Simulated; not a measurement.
# Cd2TeSe: band edges against volume, part 2 of 4

Aim: follow the gap, extrema and masses of Cd2TeSe with volume. The cell was relaxed beforehand at this level; its volume lies 3.0 % under that of the starting entry.

DFT PBEsol, scalar-relativistic, plane waves, PAW.

So far, gap on the ground-state mesh (eV): step 2 (tighter thresholds) 0.404.

**5. Effective masses, V/V0 1.06**

The curvature is taken from levels at small steps around each extremum, in 13 directions and at two step lengths.

Contents of input.yaml:

```yaml
crystal:
  lattice:
    - [4.536830288, 0.0, 0.0]
    - [0.0, 4.536830288, 0.0]
    - [0.0, 0.0, 6.3966113047]
  atoms:
    - { symbol: Cd, position: [0.5, 0.0, 0.7668861126] }
    - { symbol: Cd, position: [0.0, 0.5, 0.2331138874] }
    - { symbol: Te, position: [0.0, 0.0, 0.5] }
    - { symbol: Se, position: [0.5, 0.5, 0.0] }
kpoints:
  mp_grid: { grid: [8, 8, 6] }
hamiltonian:
  xc: pbesol
scf:
  occupations: { method: gaussian, width: 0.01 }
  n_extra_bands: 10
output:
  eigenvalues: true
  eigenstates:
    kpoints:
      - [0.0, 0.0, 0.0]
      - [0.005776472, 0.0, 0.0]
      - [0.0, 0.005776472, 0.0]
      - [0.0, 0.0, 0.008144418]
      - [0.004084582, 0.004084582, 0.0]
      - [0.004084582, -0.004084582, 0.0]
      - [0.004084582, 0.0, 0.005758974]
      - [0.004084582, 0.0, -0.005758974]
      [... 151 more points cut here ...]
checkpoint:
  read: start.run
  write: ck
  compress: false
  write_wavefunctions: false
  write_every: 100000
```

The run is started by

```sh
> dft run input.yaml --threads 4 --pin off --max-ram 8192MiB --backend cpu --events-out ev --progress --plain --runs-dir out
```

Numbers of over 12 decimals in the logs are rounded to 6 here.

Log:

```text
[...]
Crystal: 4 atoms, lattice volume = 131.660 Å³
Basis set: ecut = 420 eV, 2541 PW (Γ)
Bands: 46, of which v1, the nominal top of the filled ones, is band 36 counted from 1 (35 counted from 0)
Symmetry: 8 space group operations
[...]
k-points: 60 of 384 (time reversal used)
[...]
SCF iter   3: F=-28695.640128 eV  HF=-28695.640128 eV  |F-HF|=5.82e-11  |Δ(HF+E_count)|=  1.82e-11  Δρ=1.50e-7  dr2=3.25e-11  ethr=1.00e-12  ⟨swp⟩=1.0  Hψ=5760  notcnv=0
SCF 1 converged in 3 iterations: F = -28695.640128 eV  dr2 = 3.25e-11
[...]
SCF converged after 3 iterations
Free energy (F): -28695.640128 eV
[...]
Internal energy: -28695.640128 eV  (E = F + TS)
E sigma→0 (E₀):  -28695.640128 eV
Fermi energy:    6.729770 eV
[...]
--- Band table (eV; the first three rows and the last of 60) ---
  k-point 0: bands = [... 32 lower, 4.7811, 6.5114, 6.5843, 6.5843, 6.8750, 9.4687, 9.5886, 11.7228, ... 6 higher]
  k-point 1: bands = [... 32 lower, 4.8610, 5.7039, 6.4447, 6.4447, 7.7261, 9.5381, 9.6670, 11.3738, ... 6 higher]
  k-point 2: bands = [... 32 lower, 5.0707, 5.0707, 6.1244, 6.1244, 8.6935, 9.7104, 9.8146, 10.7514, ... 6 higher]
  k-point 59: bands = [... 32 lower, 4.4505, 4.4505, 4.4570, 4.6138, 10.7934, 10.7934, 11.1666, 11.5811, ... 6 higher]
```

The job ended after 25 s (4 threads of Arm Neoverse V2, shared host; peak memory 0.76 GiB; 99 s of CPU time).

This step gave:

```yaml
gap: 0.2907 eV
least_direct_gap_at_the_extrema: 0.2907 eV
```

Principal masses from central differences at 0.008 and 0.03 1/Å; none where several bands meet, where no mass tensor could be fitted or where the gap at the point is too small for a parabola. Band extrema:

| band | point | k1 | k2 | k3 | valleys in the zone | degeneracy | E - E_VBM (eV) | direct gap there (eV) | m1 (m_e) | m2 (m_e) | m3 (m_e) | DOS mass of one valley (m_e) | conductivity mass (m_e) | non-parabolicity (1/eV) |
| --- | --- | --- | --- | --- | --- | --- | --- | --- | --- | --- | --- | --- | --- | --- |
| conduction | Γ | 0 | 0 | 0 | 1 | 1 | 0.2907 | 0.2907 | 0.0328 | 0.0328 | 0.0373 | 0.0342 | 0.0342 | 3 |
| valence | Γ | 0 | 0 | 0 | 1 | 2 | 0 | 0.2907 | - | - | - | - | - | - |
| valence | R | 0 | -0.5 | -0.5 | 2 | 1 | -0.3818 | 1.9 | 0.171 | 2.31 | 10.3 | 1.6 | 0.471 | - |

Cartesian directions of the cell. Directional masses, by row:

| band | point | branch from the edge | offset from the edge (eV) | m along 100 (m_e) | m along 010 (m_e) | m along 001 (m_e) | m along 110 (m_e) | m along 101 (m_e) | m along 011 (m_e) | m along 111 (m_e) |
| --- | --- | --- | --- | --- | --- | --- | --- | --- | --- | --- |
| conduction | Γ | 1 | 0 | 0.0328 | 0.0328 | 0.0373 | 0.0328 | 0.0349 | 0.0349 | 0.0342 |
| valence | Γ | 1 | 0 | 3.55 | 3.55 | 0.686 | 0.601 | 1.15 | 1.15 | 0.627 |
| valence | Γ | 2 | 0 | 0.0317 | 0.0317 | 0.686 | 0.0331 | 0.0632 | 0.0632 | 0.05 |
| valence | Γ | 3 | 0.0729 | 0.255 | 0.255 | 0.0379 | 0.358 | 0.0683 | 0.0683 | 0.0958 |
| valence | R | 1 | 0 | 0.171 | 2.3 | 10.1 | 0.319 | 0.337 | 3.8 | 0.47 |

Band alignment, in eV, zero at the valence-band maximum:

|  | energy (eV) |
| --- | --- |
| conduction Γ | 0.29 |
| valence Γ | 0.00 |
| valence Γ | 0.00 |
| valence Γ | -0.07 |
| valence R | -0.38 |

At V/V0 = 1.06 the gap is 0.29 eV, from Γ to Γ.

**6. Another volume, V/V0 1.03**

The next volume of the series.

The cell differs from the one that the last finished run ended in (a 4.537 → 4.495 Å, b 4.537 → 4.495 Å, c 6.397 → 6.331 Å).

Contents of input.yaml:

```yaml
crystal:
  lattice:
    - [4.4954114714, 0.0, 0.0]
    - [0.0, 4.4954114714, 0.0]
    - [0.0, 0.0, 6.3306381273]
  atoms:
    - { symbol: Cd, position: [0.5, 0.0, 0.7675690906] }
    - { symbol: Cd, position: [0.0, 0.5, 0.2324309094] }
    - { symbol: Te, position: [0.0, 0.0, 0.5] }
    - { symbol: Se, position: [0.5, 0.5, 0.0] }
kpoints:
  mp_grid: { grid: [8, 8, 6] }
hamiltonian:
  xc: pbesol
scf:
  occupations: { method: gaussian, width: 0.02 }
output:
  forces: true
  stress: true
  eigenvalues: true
relax:
  adjacent_minimum: "off"
  f_tol: 0.001
  max_steps: 60
  cell: { stress_tol: 0.02, fix: [volume] }
```

Log:

```text
[...]
Crystal: 4 atoms, lattice volume = 127.934 Å³
Basis set: ecut = 420 eV, 2477 PW (Γ), exchange–correlation on 64×64×90 points (8 copies of the dense FFT grid, shifted against one another)
Bands: 44, of which v1, the nominal top of the filled ones, is band 36 counted from 1 (35 counted from 0)
Symmetry: 8 space group operations
[...]
k-points: 60 of 384 (time reversal used)
[...]
--- Relaxed structure (3 steps of the walk, 3 accepted, 1 SCFs on fresh bases) ---
[...]
cell:  # Å, volume = 127.9341 Å³
    - [4.494240, 0, -1.6265079010927087e-19]
    - [0, 4.494240, 0]
    - [-2.2905206783675067e-19, 0, 6.333940]
  atoms:
    - { symbol: Cd, position: [0.5, 0, 0.767226] }
    - { symbol: Cd, position: [0, 0.5, 0.232774] }
    - { symbol: Te, position: [0, 0, 0.500000] }
    - { symbol: Se, position: [0.5, 0.5, 0] }
[key lines of the parts left out:]
SCF converged after 6 iterations
Free energy (F): -28695.682507 eV
Fermi energy:    7.148277 eV
P = ⅓ Tr σ = -1.2727 GPa (-12.727 kbar)
```

Wall time 29 s (4 threads); peak memory 0.63 GiB; 1.9 min of CPU time.

Little changed from the start: no atom moved by 0.005 Å and no cell edge by 0.1 %.

**7. Bands over the whole zone, V/V0 1.03**

Contents of input.yaml:

```yaml
crystal:
  lattice:
    - [4.4942397545, 0.0, 0.0]
    - [0.0, 4.4942397545, 0.0]
    - [0.0, 0.0, 6.3339395457]
  atoms:
    - { symbol: Cd, position: [0.5, 0.0, 0.7672261191] }
    - { symbol: Cd, position: [0.0, 0.5, 0.2327738809] }
    - { symbol: Te, position: [0.0, 0.0, 0.5] }
    - { symbol: Se, position: [0.5, 0.5, 0.0] }
kpoints:
  mp_grid: { grid: [8, 8, 6] }
  band_path:
    path:
      - [[0.0, 0.0, 0.0], [0.0, 0.5, 0.0], [0.5, 0.5, 0.0], [0.0, 0.0, 0.0], [0.0, 0.0, 0.5], [0.0, 0.5, 0.5], [0.5, 0.5, 0.5], [0.0, 0.0, 0.5]]
      - [[0.0, 0.5, 0.0], [0.0, 0.5, 0.5]]
      - [[0.5, 0.5, 0.0], [0.5, 0.5, 0.5]]
    npoints: 8
hamiltonian:
  xc: pbesol
scf:
  occupations: { method: gaussian, width: 0.01 }
  n_extra_bands: 10
output:
  eigenvalues: true
  boltztrap: { nscf_kmesh: [10, 10, 8] }
checkpoint:
  read: start.run
  write: ck
  compress: false
  write_wavefunctions: false
  write_every: 100000
```

Log:

```text
[...]
Crystal: 4 atoms, lattice volume = 127.934 Å³
Basis set: ecut = 420 eV, 2477 PW (Γ)
Bands: 46, of which v1, the nominal top of the filled ones, is band 36 counted from 1 (35 counted from 0)
Symmetry: 8 space group operations
[...]
k-points: 60 of 384 (time reversal used)
[...]
--- Band table (eV; the first three rows and the last of 60) ---
  k-point 0: bands = [... 32 lower, 5.0737, 6.8995, 6.9745, 6.9745, 7.3212, 9.8124, 9.9909, 12.1080, ... 6 higher]
  k-point 1: bands = [... 32 lower, 5.1577, 6.0922, 6.8259, 6.8259, 8.1701, 9.8909, 10.0728, 11.7523, ... 6 higher]
  k-point 2: bands = [... 32 lower, 5.3779, 5.3779, 6.4864, 6.4864, 9.1481, 10.1264, 10.1975, 11.1180, ... 6 higher]
  k-point 59: bands = [... 32 lower, 4.7237, 4.7362, 4.7362, 4.8935, 11.2890, 11.2890, 11.5450, 11.9784, ... 6 higher]
[key lines of the parts left out:]
SCF converged after 3 iterations
Free energy (F): -28695.682520 eV
Fermi energy:    7.147986 eV
```

Elapsed: 22 s, on 4 threads; peak memory 0.65 GiB; 86 s of CPU time.

**8. Curvature at the band edges, V/V0 1.03**

input.yaml, the sections that differ from step 7:

```yaml
kpoints:
  mp_grid: { grid: [8, 8, 6] }
output:
  eigenvalues: true
  eigenstates:
    kpoints:
      - [0.0, 0.0, 0.0]
      - [0.005722244, 0.0, 0.0]
      - [0.0, 0.005722244, 0.0]
      - [0.0, 0.0, 0.008064622]
      - [0.004046237, 0.004046237, 0.0]
      - [0.004046237, -0.004046237, 0.0]
      - [0.004046237, 0.0, 0.005702549]
      - [0.004046237, 0.0, -0.005702549]
      [... 151 more points cut here ...]
# crystal, hamiltonian, scf, checkpoint: as in step 7
```

Log:

```text
[...]
Crystal: 4 atoms, lattice volume = 127.934 Å³
Basis set: ecut = 420 eV, 2477 PW (Γ)
Bands: 46, of which v1, the nominal top of the filled ones, is band 36 counted from 1 (35 counted from 0)
Symmetry: 8 space group operations
[...]
k-points: 60 of 384 (time reversal used)
[...]
--- Band table (eV; the first three rows and the last of 60) ---
  k-point 0: bands = [... 32 lower, 5.0737, 6.8995, 6.9745, 6.9745, 7.3212, 9.8124, 9.9909, 12.1080, ... 6 higher]
  k-point 1: bands = [... 32 lower, 5.1577, 6.0922, 6.8259, 6.8259, 8.1701, 9.8909, 10.0728, 11.7523, ... 6 higher]
  k-point 2: bands = [... 32 lower, 5.3779, 5.3779, 6.4864, 6.4864, 9.1481, 10.1264, 10.1975, 11.1180, ... 6 higher]
  k-point 59: bands = [... 32 lower, 4.7237, 4.7362, 4.7362, 4.8935, 11.2890, 11.2890, 11.5450, 11.9784, ... 6 higher]
[key lines of the parts left out:]
SCF converged after 3 iterations
Free energy (F): -28695.682520 eV
Fermi energy:    7.147986 eV
```

Run time: 25 s. Hardware: 4 threads; peak memory 0.75 GiB; 98 s of CPU time.

Principal masses from central differences at 0.008 and 0.03 1/Å; none where several bands meet, where no mass tensor could be fitted or where the gap at the point is too small for a parabola. Band extrema:

| band | point | k1 | k2 | k3 | valleys in the zone | degeneracy | E - E_VBM (eV) | direct gap there (eV) | m1 (m_e) | m2 (m_e) | m3 (m_e) | DOS mass of one valley (m_e) | conductivity mass (m_e) | non-parabolicity (1/eV) |
| --- | --- | --- | --- | --- | --- | --- | --- | --- | --- | --- | --- | --- | --- | --- |
| conduction | Γ | 0 | 0 | 0 | 1 | 1 | 0.3467 | 0.3467 | 0.038 | 0.038 | 0.0419 | 0.0393 | 0.0392 | 2.5 |
| valence | Γ | 0 | 0 | 0 | 1 | 2 | 0 | 0.3467 | - | - | - | - | - | - |
| valence | R | 0 | -0.5 | -0.5 | 2 | 1 | -0.4054 | 1.937 | 0.167 | 2.21 | 9.74 | 1.53 | 0.459 | - |

At V/V0 = 1.03 the gap is 0.35 eV, from Γ to Γ, against 0.29 eV (Γ to Γ) at 1.06.

**9. Another volume, V/V0 0.97**

The next volume of the series.

The cell differs from the one that the last finished run ended in (a 4.494 → 4.406 Å, b 4.494 → 4.406 Å, c 6.334 → 6.205 Å).

Contents of input.yaml:

```yaml
crystal:
  lattice:
    - [4.4063699077, 0.0, 0.0]
    - [0.0, 4.4063699077, 0.0]
    - [0.0, 0.0, 6.2052458418]
  atoms:
    - { symbol: Cd, position: [0.5, 0.0, 0.7675690906] }
    - { symbol: Cd, position: [0.0, 0.5, 0.2324309094] }
    - { symbol: Te, position: [0.0, 0.0, 0.5] }
    - { symbol: Se, position: [0.5, 0.5, 0.0] }
kpoints:
  mp_grid: { grid: [8, 8, 6] }
hamiltonian:
  xc: pbesol
scf:
  occupations: { method: gaussian, width: 0.02 }
output:
  forces: true
  stress: true
  eigenvalues: true
relax:
  adjacent_minimum: "off"
  f_tol: 0.001
  max_steps: 60
  cell: { stress_tol: 0.02, fix: [volume] }
```

Log:

```text
[...]
Crystal: 4 atoms, lattice volume = 120.482 Å³
Basis set: ecut = 420 eV, 2397 PW (Γ), exchange–correlation on 60×60×90 points (8 copies of the dense FFT grid, shifted against one another)
Bands: 44, of which v1, the nominal top of the filled ones, is band 36 counted from 1 (35 counted from 0)
Symmetry: 8 space group operations
[...]
k-points: 60 of 384 (time reversal used)
[...]
--- Relaxed structure (3 steps of the walk, 3 accepted, 1 SCFs on fresh bases) ---
[...]
cell:  # Å, volume = 120.4816 Å³
    - [4.406780, 0.0, 0]
    - [0.0, 4.406780, 0.0]
    - [0, 0.0, 6.204091]
  atoms:
    - { symbol: Cd, position: [0.5, 0.0, 0.767943] }
    - { symbol: Cd, position: [0, 0.5, 0.232057] }
    - { symbol: Te, position: [0, 0.0, 0.5] }
    - { symbol: Se, position: [0.5, 0.5, 0] }
[key lines of the parts left out:]
SCF converged after 6 iterations
Free energy (F): -28695.680709 eV
Fermi energy:    8.065427 eV
P = ⅓ Tr σ = 1.5087 GPa (15.087 kbar)
```

Wall time 28 s (4 threads); peak memory 0.61 GiB.

Little changed from the start: no atom moved by 0.005 Å and no cell edge by 0.1 %.

**10. Band mesh and path, V/V0 0.97**

Contents of input.yaml:

```yaml
crystal:
  lattice:
    - [4.4067799606, 0.0, 0.0]
    - [0.0, 4.4067799606, 0.0]
    - [0.0, 0.0, 6.2040910935]
  atoms:
    - { symbol: Cd, position: [0.5, 0.0, 0.7679433877] }
    - { symbol: Cd, position: [0.0, 0.5, 0.2320566123] }
    - { symbol: Te, position: [0.0, 0.0, 0.5] }
    - { symbol: Se, position: [0.5, 0.5, 0.0] }
kpoints:
  mp_grid: { grid: [8, 8, 6] }
  band_path:
    path:
      - [[0.0, 0.0, 0.0], [0.0, 0.5, 0.0], [0.5, 0.5, 0.0], [0.0, 0.0, 0.0], [0.0, 0.0, 0.5], [0.0, 0.5, 0.5], [0.5, 0.5, 0.5], [0.0, 0.0, 0.5]]
      - [[0.0, 0.5, 0.0], [0.0, 0.5, 0.5]]
      - [[0.5, 0.5, 0.0], [0.5, 0.5, 0.5]]
    npoints: 8
hamiltonian:
  xc: pbesol
scf:
  occupations: { method: gaussian, width: 0.01 }
  n_extra_bands: 10
output:
  eigenvalues: true
  boltztrap: { nscf_kmesh: [10, 10, 8] }
checkpoint:
  read: start.run
  write: ck
  compress: false
  write_wavefunctions: false
  write_every: 100000
```

Log:

```text
[...]
Crystal: 4 atoms, lattice volume = 120.482 Å³
Basis set: ecut = 420 eV, 2397 PW (Γ)
Bands: 46, of which v1, the nominal top of the filled ones, is band 36 counted from 1 (35 counted from 0)
Symmetry: 8 space group operations
[...]
k-points: 60 of 384 (time reversal used)
[...]
--- Band table (eV; the first three rows and the last of 60) ---
  k-point 0: bands = [... 32 lower, 5.7162, 7.7566, 7.8345, 7.8345, 8.2958, 10.5706, 10.8566, 12.9487, ... 6 higher]
  k-point 1: bands = [... 32 lower, 5.8094, 6.9481, 7.6650, 7.6650, 9.1382, 10.6637, 10.9527, 12.5787, ... 6 higher]
  k-point 2: bands = [... 32 lower, 6.0538, 6.0538, 7.2815, 7.2815, 10.1218, 10.9601, 11.1140, 11.9199, ... 6 higher]
  k-point 59: bands = [... 32 lower, 5.3077, 5.3655, 5.3655, 5.5036, 12.3644, 12.3644, 12.3732, 12.8522, ... 6 higher]
[key lines of the parts left out:]
SCF converged after 3 iterations
Free energy (F): -28695.680721 eV
Fermi energy:    8.065208 eV
```

Elapsed: 21 s, on 4 threads; peak memory 0.63 GiB.

**11. Curvature at the band edges, V/V0 0.97**

input.yaml, the sections that differ from step 10:

```yaml
kpoints:
  mp_grid: { grid: [8, 8, 6] }
output:
  eigenvalues: true
  eigenstates:
    kpoints:
      - [0.0, 0.0, 0.0]
      - [0.005610887, 0.0, 0.0]
      - [0.0, 0.005610887, 0.0]
      - [0.0, 0.0, 0.007899294]
      - [0.003967496, 0.003967496, 0.0]
      - [0.003967496, -0.003967496, 0.0]
      - [0.003967496, 0.0, 0.005585644]
      - [0.003967496, 0.0, -0.005585644]
      [... 151 more points cut here ...]
# crystal, hamiltonian, scf, checkpoint: as in step 10
```

Log:

```text
[...]
Crystal: 4 atoms, lattice volume = 120.482 Å³
Basis set: ecut = 420 eV, 2397 PW (Γ)
Bands: 46, of which v1, the nominal top of the filled ones, is band 36 counted from 1 (35 counted from 0)
Symmetry: 8 space group operations
[...]
k-points: 60 of 384 (time reversal used)
[...]
--- Band table (eV; the first three rows and the last of 60) ---
  k-point 0: bands = [... 32 lower, 5.7162, 7.7566, 7.8345, 7.8345, 8.2958, 10.5706, 10.8566, 12.9487, ... 6 higher]
  k-point 1: bands = [... 32 lower, 5.8094, 6.9481, 7.6650, 7.6650, 9.1382, 10.6637, 10.9527, 12.5787, ... 6 higher]
  k-point 2: bands = [... 32 lower, 6.0538, 6.0538, 7.2815, 7.2815, 10.1218, 10.9601, 11.1140, 11.9199, ... 6 higher]
  k-point 59: bands = [... 32 lower, 5.3077, 5.3655, 5.3655, 5.5036, 12.3644, 12.3644, 12.3732, 12.8522, ... 6 higher]
[key lines of the parts left out:]
SCF converged after 3 iterations
Free energy (F): -28695.680721 eV
Fermi energy:    8.065208 eV
```

Elapsed: 23 s, on 4 threads; peak memory 0.73 GiB; 91 s of CPU time.

Principal masses from central differences at 0.008 and 0.03 1/Å; none where several bands meet, where no mass tensor could be fitted or where the gap at the point is too small for a parabola. Band extrema:

| band | point | k1 | k2 | k3 | valleys in the zone | degeneracy | E - E_VBM (eV) | direct gap there (eV) | m1 (m_e) | m2 (m_e) | m3 (m_e) | DOS mass of one valley (m_e) | conductivity mass (m_e) | non-parabolicity (1/eV) |
| --- | --- | --- | --- | --- | --- | --- | --- | --- | --- | --- | --- | --- | --- | --- |
| conduction | Γ | 0 | 0 | 0 | 1 | 1 | 0.4613 | 0.4613 | 0.0485 | 0.0485 | 0.051 | 0.0493 | 0.0493 | 2 |
| valence | Γ | 0 | 0 | 0 | 1 | 2 | 0 | 0.4613 | - | - | - | - | - | - |
| valence | R | 0 | -0.5 | -0.5 | 2 | 1 | -0.4608 | 2.017 | 0.16 | 2.04 | 8.75 | 1.42 | 0.439 | - |

At V/V0 = 0.97 the gap is 0.46 eV, from Γ to Γ, against 0.35 eV (Γ to Γ) at 1.03.

**12. Another volume, V/V0 0.94**

The next volume of the series.

The cell differs from the one that the last finished run ended in (a 4.407 → 4.360 Å, b 4.407 → 4.360 Å, c 6.204 → 6.141 Å).

Contents of input.yaml:

```yaml
crystal:
  lattice:
    - [4.360466883, 0.0, 0.0]
    - [0.0, 4.360466883, 0.0]
    - [0.0, 0.0, 6.1406031634]
  atoms:
    - { symbol: Cd, position: [0.5, 0.0, 0.7675690906] }
    - { symbol: Cd, position: [0.0, 0.5, 0.2324309094] }
    - { symbol: Te, position: [0.0, 0.0, 0.5] }
    - { symbol: Se, position: [0.5, 0.5, 0.0] }
kpoints:
  mp_grid: { grid: [8, 8, 6] }
hamiltonian:
  xc: pbesol
scf:
  occupations: { method: gaussian, width: 0.02 }
output:
  forces: true
  stress: true
  eigenvalues: true
  write_density: true
  write_potential: true
  elf: true
  volumetric_format: npy
relax:
  adjacent_minimum: "off"
  f_tol: 0.001
  max_steps: 60
  cell: { stress_tol: 0.02, fix: [volume] }
```

Log:

```text
[...]
Crystal: 4 atoms, lattice volume = 116.755 Å³
Basis set: ecut = 420 eV, 2301 PW (Γ), exchange–correlation on 60×60×90 points (8 copies of the dense FFT grid, shifted against one another)
Bands: 44, of which v1, the nominal top of the filled ones, is band 36 counted from 1 (35 counted from 0)
Symmetry: 8 space group operations
[...]
k-points: 60 of 384 (time reversal used)
[...]
--- Relaxed structure (3 steps of the walk, 3 accepted, 1 SCFs on fresh bases) ---
[...]
cell:  # Å, volume = 116.7554 Å³
    - [4.361846, 0.0, 0]
    - [0.0, 4.361846, 0.0]
    - [0, 0.0, 6.136721]
  atoms:
    - { symbol: Cd, position: [0.500000, 0.0, 0.768319] }
    - { symbol: Cd, position: [0, 0.500000, 0.231681] }
    - { symbol: Te, position: [0, 0.0, 0.500000] }
    - { symbol: Se, position: [0.500000, 0.500000, 0] }
[key lines of the parts left out:]
SCF converged after 6 iterations
Free energy (F): -28695.625342 eV
Fermi energy:    8.569194 eV
P = ⅓ Tr σ = 3.3031 GPa (33.031 kbar)
```

Elapsed: 29 s, on 4 threads; peak memory 0.6 GiB; 1.9 min of CPU time.

Little changed from the start: no atom moved by 0.005 Å and no cell edge by 0.1 %.

[end of part 2 of 4]

[Launcher and loader lines and one remark on files are left out of these logs.]

[Logs are printed without paths, hosts, clocks, repeated set-up lines and the standing remarks that a program may print on its own settings, such as how far it seeks lower states.]

[Hosts, paths, dates, database ids (printed as entryN), source tags and the programs' standing remarks are cut or masked in the printed files.]
